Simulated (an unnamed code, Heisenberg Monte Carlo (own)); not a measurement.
**From J_ij to an ordering temperature, by hand: MnO (Manganosite)**

The couplings of MnO (Manganosite) come from one DFT run. What ordering temperature do they give in mean field, and can the program's values be reproduced by hand?

Method: PBEsol with U = 4 eV on Mn d; plane-wave spin-polarised DFT, collinear, PAW, exchange couplings from one run's states; PAW set soft_1, in the unnamed code.

The experiments to compare with:

For MnO, rock salt (powder), “Magnetic structure determination from the magnetic pair distribution function (mPDF): ground state of MnO” (2014, arxiv:1410.6377) quotes earlier work: ordering temperature (Neel temperature) 118 K [literature value from earlier neutron diffraction studies, not measured on this sample].

In doubt: couplings from runs with rigid moments are approximate, which bears on exchange couplings and what follows from them.

### Step 1. The starting structure

The structure is cubic, space group Fm-3m (No. 225). The conventional cell has a = 4.446 Å, b = 4.446 Å, c = 4.446 Å, α = 90.00°, β = 90.00°, γ = 90.00°. Mn has 6 O at 2.22 Å nearest. Nearest to O lie 6 Mn at 2.22 Å. Farther neighbours and most contacts between anions are not listed.

Coordinates:

```cif
data_structure
_symmetry_space_group_name_H-M 'P 1'
_symmetry_Int_Tables_number 1
_cell_length_a 3.1438
_cell_length_b 3.1438
_cell_length_c 6.2876
_cell_angle_alpha 60.000
_cell_angle_beta 60.000
_cell_angle_gamma 60.000
_cell_volume 43.94
loop_
_atom_site_label
_atom_site_type_symbol
_atom_site_fract_x
_atom_site_fract_y
_atom_site_fract_z
_atom_site_occupancy
Mn1 Mn 0.00000 0.00000 0.00000 1
Mn2 Mn 0.00000 0.00000 0.50000 1
O3 O 0.50000 0.50000 0.25000 1
O4 O 0.50000 0.50000 0.75000 1
```

### Step 2. What the run gave

input.yaml reads:

```yaml
crystal:
  lattice:
    - [0.0, 2.223, 2.223]
    - [2.223, 0.0, 2.223]
    - [4.446, 4.446, 0.0]
  atoms:
    - { symbol: Mn, position: [0.0, 0.0, 0.0], spin: 4.2 }
    - { symbol: Mn, position: [0.0, 0.0, 0.5], spin: -4.2 }
    - { symbol: O, position: [0.5, 0.5, 0.25] }
    - { symbol: O, position: [0.5, 0.5, 0.75] }
magnetization:
  spin_polarized: true
kpoints:
  mp_grid: { grid: [10, 10, 5] }
  band_path:
    path:
      - [0.0, 0.0, 0.0]
      - [0.0, 0.0, -0.5]
      - [0.3125, 0.625, 0.125]
      - [0.3125, 0.6875, 0.5]
      - [0.5, 0.5, 0.5]
      - [0.0, 0.0, 0.0]
      - [0.34375, 0.6875, 0.6875]
    npoints: 11
hamiltonian:
  xc: pbesol
  hubbard:
    sites: [{ species: Mn, l: d, u_eff: 4.0, starting_ns: occupation_matrices }]
    projectors: ortho-atomic
  pseudopotentials: { kind: paw, paw: { folder: soft_1 }, xc_functional: pbe }
scf:
  occupations: { method: fermi_dirac, width: 0.05 }
  lower_state_search: "off"
output:
  write_bands: true
  eigenstates:
    nscf_kmesh: { grid: [10, 10, 5] }
    top_band: c42
    exchange_couplings: { magnetic: [{ species: Mn }] }
checkpoint:
  read: ground.run
```

Launch:

```sh
> dft run input.yaml --threads 4 --pin off --max-ram 8192MiB --backend cpu --events-out ev --progress --plain --runs-dir out
```

Numbers of over 12 decimals in the logs are rounded to 6 here.

Output:

```text
[...]
k-point 1 ↑: bands = [... 17 lower, 9.6300, 9.6300, 11.2434, 11.2434, 13.9347, 16.0613, 16.3416, 16.3416, ... 6 higher]
  k-point 2 ↑: bands = [... 17 lower, 9.2975, 9.2975, 11.5573, 11.5573, 15.1380, 15.7868, 16.3085, 16.3085, ... 6 higher]
  k-point 57 ↓: bands = [... 17 lower, 9.3336, 9.6895, 10.7518, 11.1977, 16.3891, 16.5248, 16.7842, 17.1320, ... 6 higher]
Occupation matrices written to <dir>
[key lines of the parts left out:]
SCF converged after 10 iterations
Magnetization: -0.0000 μB (21.0000 up, 21.0000 down)
Free energy (F): -8857.391265 eV
Fermi energy:    12.463288 eV
```

Run time: 56 s. Hardware: 4 threads of Intel Xeon 6975P-C (Granite Rapids), shared host; peak memory 1.2 GiB.

This run about the antiferromagnetic state, at constrained moments, gave the couplings below. The convention is E = −Σ J_ij e_i·e_j over ordered pairs of unit vectors, so every pair counts twice and J > 0 favours parallel moments. The Mn atoms that carry the moments see the same couplings, so one of them stands for all; s is +1 for neighbours whose moment is parallel in this state and −1 for opposed ones.

```csv
distance (Å),neighbours z,s,J (meV)
3.14,6,+1,-3
3.14,6,-1,-3.38
4.45,6,-1,-2.32
5.45,6,+1,-0.0069
5.45,6,+1,0.00259
5.45,12,-1,-0.00975
6.29,6,+1,-0.0846
6.29,6,+1,-0.0759
7.03,12,+1,-0.037
7.03,12,-1,-0.0437
```

Shells beyond 7.03 Å are left out: from this cut on the running sum stays, over the next shells, within 2.5 % of the sum out to 9.4 Å, so closeness to the program's value is partly built in; the exercise shows the formula.

### Step 3. The molecular field

In mean field each spin sees h = 2 J₀ m along its own direction, with J₀ = Σ z s J (the 2 comes from counting each pair twice). For classical unit spins m = coth x − 1/x with x = h/k_BT, which is x/3 for small x, so order sets in at k_BT = 2 J₀/3.

| distance (Å) | z × s × J | term (meV) | running J₀ (meV) | 2 J₀/3k_B (K) |
| --- | --- | --- | --- | --- |
| 3.14 | 6 × (+1) × (-3) | -18 | -18 | -139 |
| 3.14 | 6 × (-1) × (-3.38) | 20.3 | 2.28 | 17.6 |
| 4.45 | 6 × (-1) × (-2.32) | 13.9 | 16.2 | 125 |
| 5.45 | 6 × (+1) × (-0.0069) | -0.0414 | 16.2 | 125 |
| 5.45 | 6 × (+1) × (0.00259) | 0.0155 | 16.2 | 125 |
| 5.45 | 12 × (-1) × (-0.00975) | 0.117 | 16.3 | 126 |
| 6.29 | 6 × (+1) × (-0.0846) | -0.508 | 15.8 | 122 |
| 6.29 | 6 × (+1) × (-0.0759) | -0.455 | 15.3 | 119 |
| 7.03 | 12 × (+1) × (-0.037) | -0.444 | 14.9 | 115 |
| 7.03 | 12 × (-1) × (-0.0437) | 0.524 | 15.4 | 119 |

With k_B = 0.08617 meV/K: T = 2 × 15.41 / (3 × 0.08617) = 119 K. The program, summing all shells, gives 120 K.

### Step 4. Energies of other orders

The energy of a collinear order is −Σ z s J a spin, with the signs s of that order. Summed by program over every pair out to 9.4 Å, against the free energies of self-consistent runs at a smearing of 0.05 eV (meV a magnetic atom, above «antiferro q=(0,0,1/2) +−»; q in fractions of the reciprocal vectors of the smallest cell):

| typed order | from the couplings | self-consistent | largest moment (μB) |
| --- | --- | --- | --- |
| antiferro q=(0,1/2,1/2) +− | 17.3 | 20.6 | 4.26 |
| ferro + | 69.9 | 69.9 | 4.27 |

### Step 5. Summary of results

```json
{
 "J₀ from the table": "15.4 meV",
 "mean-field temperature by hand": "119 K",
 "mean-field temperature of the program": "120 K"
}
```

**Reading.** The table gives J₀ = 15.4 meV and a mean-field temperature of 119 K, 0.85 % from the program's value. Summed by distance, the neighbours at 4.45 Å support the order most, with 13.9 meV. The negative terms, 5 of 10, work against the order and lower J₀ by 19.4 meV together. The couplings miss the energies of the other orders by up to 16 %; leaving out the last 1 Å of pairs moves the sums by up to 0.0854 meV. Fluctuations lower the estimate: 68.9 K by Tyablikov, 68.0 K by Monte Carlo (own code), smoothed heat-capacity peak and 75.1 K by its susceptibility peak, against 120 K in mean field. Possible causes of the miss against experiment: the U used is a customary value (see the range over U); classical spins order lower than quantum ones.

What this leaves open: The temperatures are classical; the common factor (S+1)/S = 1.4 would raise each of them, so which level comes nearest to experiment can rest on a cancellation. On simple test lattices, Monte Carlo cells of this size put the heat-capacity peak about 5 % under the transition. In sibling runs with other settings (the kind of rotation, the Hubbard U and strain; 1 of 12 at rigid moments) the mean-field temperature, where this order stays the lowest by its couplings, runs from 86.2 to 230 K; it is not, or not firmly, in 3 (U = 6 eV on Mn d, isotropic strain +4 % and U = 0). This exercise is set only for crystals whose listed pairs give the program's mean-field value within 4 %, so that agreement is no test of the method. Temperatures are for classical spins of fixed length. The cell is a database entry; whether it is the phase that this substance takes at low temperature was not checked, so the results belong to this structure alone. The program's own search for lower states was off in the run that this rests on.

Computed beside measured:

| quantity | measured | mean field, by hand | Tyablikov | Monte Carlo (own code), smoothed heat-capacity peak | its susceptibility peak |
| --- | --- | --- | --- | --- | --- |
| ordering temperature (K) | 118 | 119 (+1.0 %) | 69 (-41.6 %) | 68 (-42.4 %) | 75 (-36.4 %) |

Measured values from arxiv:1410.6377 (2014).

Verdict: For the ordering temperature, of the levels listed nearest comes mean field, by hand (+1.0 %) and farthest Monte Carlo (own code), smoothed heat-capacity peak (-42.4 %). No cell relaxation is part of this session.

[Logs and program files are shortened in this print: banners, set-up blocks, solver, clock and traceback lines can be left out without a mark of their own.]

[Logs are printed without paths, hosts, clocks, repeated set-up lines and the standing remarks that a program may print on its own settings, such as how far it seeks lower states.]

[Hosts, paths, dates, database ids (printed as entryN), source tags and the programs' standing remarks are cut or masked in the printed files.]

[Where a cell is said to come from a database of computed structures, the database is the Materials Project.]
